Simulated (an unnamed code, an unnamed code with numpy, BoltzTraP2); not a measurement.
# Strain and the band edges of BAs, part 2 of 2

Aim: how do the band edges of BAs move and split under small strains?

unnamed code; DFT LDA, scalar-relativistic, plane waves, PAW.

So far. Step 7 (Strained cell: along z, -0.5 %): The run ends at a pressure of -3.27 GPa.

## (9) Strained cell: shear along [111], -0.5 %

The opposite sign, so that central differences cancel the even orders.

The cell differs from the one that the last finished run ended in (a 3.395 → 3.361 Å, b 3.395 → 3.361 Å, c 3.395 → 3.361 Å, α 59.3 → 60.7°, β 59.3 → 60.7°, γ 59.3 → 60.7°).

input.yaml

```yaml
crystal:
  lattice:
    - [-0.023885, 2.3765575, 2.3765575]
    - [2.3765575, -0.023885, 2.3765575]
    - [2.3765575, 2.3765575, -0.023885]
  atoms:
    - { symbol: B, position: [0.0, 0.0, 0.0] }
    - { symbol: As, position: [0.75, 0.75, 0.75] }
kpoints:
  mp_grid: { grid: [8, 8, 8] }
hamiltonian:
  xc: lda
scf:
  occupations: { method: gaussian, width: 0.01 }
  n_extra_bands: 8
output:
  forces: true
  stress: true
  eigenvalues: true
  eigenstates:
    kpoints:
      - [0.0, 0.400286844, 0.400286844]
      - [0.400286844, 0.0, 0.400286844]
      - [0.400286844, 0.400286844, 0.0]
      - [0.0, 0.0, 0.0]
  write_potential: true
  volumetric_format: npy
relax:
  adjacent_minimum: "off"
  f_tol: 0.002
  max_steps: 30
```

The run is started by

```
$ dft run input.yaml --threads 4 --pin off --max-ram 9216MiB --backend cpu --events-out ev --progress --plain --runs-dir out
```

Numbers of over 12 decimals in the logs are rounded to 6 here.

The program printed:

```text
[...]
Crystal: 2 atoms, lattice volume = 27.250 Å³
Basis set: ecut = 420 eV, 531 PW (Γ)
Bands: 17, of which v1, the nominal top of the filled ones, is band 9 counted from 1 (8 counted from 0)
Symmetry: 6 space group operations
[...]
k-points: 65 of 512 (time reversal used)
[...]
k-point 64: bands = [... 5 lower, -1.5952, 2.1122, 8.9288, 8.9288, 13.3190, 15.5230, 15.5230, 19.4752, ... 4 higher]
--- Relaxed structure (4 steps of the walk, 4 accepted, 0 SCFs on fresh bases) ---
  F+E_penalty+E_count = -4923.51325652 eV   max|allowed force component| = 1.404e-4 eV/Å
  atoms:
    - { symbol: B, position: [0.000441504, 0.000441504, 0.000441504] }
    - { symbol: As, position: [0.749558, 0.749558, 0.749558] }
[key lines of the parts left out:]
SCF converged after 2 iterations
Free energy (F): -4923.513257 eV
Fermi energy:    11.447886 eV
P = ⅓ Tr σ = -3.8960 GPa (-38.960 kbar)
```

Run time: 2 s. Hardware: 4 threads of Intel Xeon Platinum 8488C (Sapphire Rapids), shared host; peak memory 0.4 GiB.

From the run's Fermi level; bands 1 to 9 are filled. Levels at the listed points:

```csv
k1,k2,k3,band 7 (eV),band 8 (eV),band 9 (eV),band 10 (eV),band 11 (eV),band 12 (eV)
0,0.4003,0.4003,-7.858,-4.525,-4.374,0.5147,1.603,9.674
0.4003,0,0.4003,-7.858,-4.525,-4.374,0.5147,1.603,9.674
0.4003,0.4003,0,-7.858,-4.525,-4.374,0.5147,1.603,9.674
0,0,0,-0.6424,-0.6424,-0.532,2.571,2.571,2.767
```

The relaxation ends 0.2 meV an atom lower, with a largest force component of 1.4e-4 eV/Å.

## (10) Deformation potentials

Levels of different cells share no zero. Differences between bands need none; single edges are taken against the potential at the nuclei and a deep semicore band.

This step: DFT LDA, scalar-relativistic, plane waves, PAW (unnamed code with numpy post-processing).

Numbers from this step:

| Item | Value |
| --- | --- |
| bulk modulus | 131 GPa |
| conduction volume potential | -0.461 eV, from the deepest semicore band |
| valence volume potential | -1.328 eV, from the deepest semicore band |
| C11 | 269.7 GPa |
| C12 | 61.4 GPa |
| C44 | 147.6 GPa |
| shear deformation potential b | -3.225 eV (Bir-Pikus, valence band at Γ) |
| shear deformation potential d | -4.333 eV (Bir-Pikus, valence band at Γ) |
| Ξu of the Δ valleys | 12.98 eV, Herring-Vogt Xi_u of that conduction valley |
| effective acoustic potentials | 8.23, 6.93 eV, electrons and holes, as the scattering model takes them: the volume part, with a shear part where a uniaxial potential or b and d were obtained; below cubic symmetry the r.m.s. over the strain directions that were run, each counted once |
| volume deformation potential of the gap | 0.866 eV, dE_gap/dlnV |
| pressure coefficient of the gap | -6.6 meV/GPa |

Central differences at +-0.005; hydro per unit volume strain; trig: xy = yz = xz; mean over a degenerate set; potential at the nuclei: smooth potential under a Gaussian of 0.2 Å, mean over atoms; neither reference gives absolute potentials. Deformation, by row:

```csv
strain,band,point,kx (Å⁻¹),ky (Å⁻¹),kz (Å⁻¹),"dE/d(strain), from the electrostatic potential at the nuclei (eV)",the same from the deepest semicore band (eV),lowest branch less the mean (eV),highest branch less the mean (eV)
hydro,conduction,Γ-X 0.80,1.053,0,0,1.558,-0.461,-,-
hydro,valence,Γ,0,0,0,0.691,-1.328,0,0
zz,conduction,Γ-X 0.80,1.053,0,0,-2.772,-4.779,-,-
zz,conduction,Γ-X 0.80,0,0,1.053,10.21,8.204,-,-
zz,valence,Γ,0,0,0,0.689,-1.318,-6.45,3.225
trig,conduction,Γ-X 0.80,1.053,0,0,0.053,0.048,-,-
trig,valence,Γ,0,0,0,0.007,0.002,-15.01,7.505
```

One per cent more volume, by uniform scaling, moves the gap of 1.13 eV by +9 meV.

## (11) Summary of results

```
bulk modulus                            : 131 GPa
conduction volume potential             : -0.461 eV, from the deepest semicore band
valence volume potential                : -1.328 eV, from the deepest semicore band
C11                                     : 269.7 GPa
C12                                     : 61.4 GPa
C44                                     : 147.6 GPa
shear deformation potential b           : -3.225 eV (Bir-Pikus, valence band at Γ)
shear deformation potential d           : -4.333 eV (Bir-Pikus, valence band at Γ)
Ξu of the Δ valleys                     : 12.98 eV, Herring-Vogt Xi_u of that conduction valley
effective acoustic potentials           : 8.23, 6.93 eV, electrons and holes, as the scattering model takes them: the volume part, with a shear part where a uniaxial potential or b and d were obtained; below cubic symmetry the r.m.s. over the strain directions that were run, each counted once
volume deformation potential of the gap : 0.866 eV, dE_gap/dlnV
pressure coefficient of the gap         : -6.6 meV/GPa
```

**Reading.** The gap changes by 0.87 eV per unit of uniform volume strain, and by -7 meV per GPa of hydrostatic pressure. Uniform shrinking of the cell narrows the gap. A stretch along a cube axis splits the equivalent conduction valleys, which repopulates them and changes the conductivity mass. Differences between bands need no reference. Shifts of a single edge depend on the reference, and neither one used here is absolute. Spin–orbit coupling is left out, which can shift and split bands of the heavier elements. The cell is held at the given size, where this functional leaves a pressure of -3.9 GPa; gaps, masses and elastic constants belong to that cell.

Calculation against experiment:

| quantity | measured | LDA |
| --- | --- | --- |
| band gap (least gap) (eV) | 1.82 | 1.13 (-0.69 eV) |

Measured values from arxiv:1911.11281 (2019).

Verdict: The band gap is off by -0.69 eV: a clear miss. Local and semilocal functionals usually give gaps below the measured ones. An optical gap can lie under the band gap by the exciton's binding. Zero-point and thermal motion shift the measured gap. No cell relaxation is part of this session.

[Launcher and loader lines and one remark on files are left out of these logs.]

[Logs are printed without paths, hosts, clocks, repeated set-up lines and the standing remarks that a program may print on its own settings, such as how far it seeks lower states.]

[Hosts, paths, dates, database ids (printed as entryN), source tags and the programs' standing remarks are cut or masked in the printed files.]
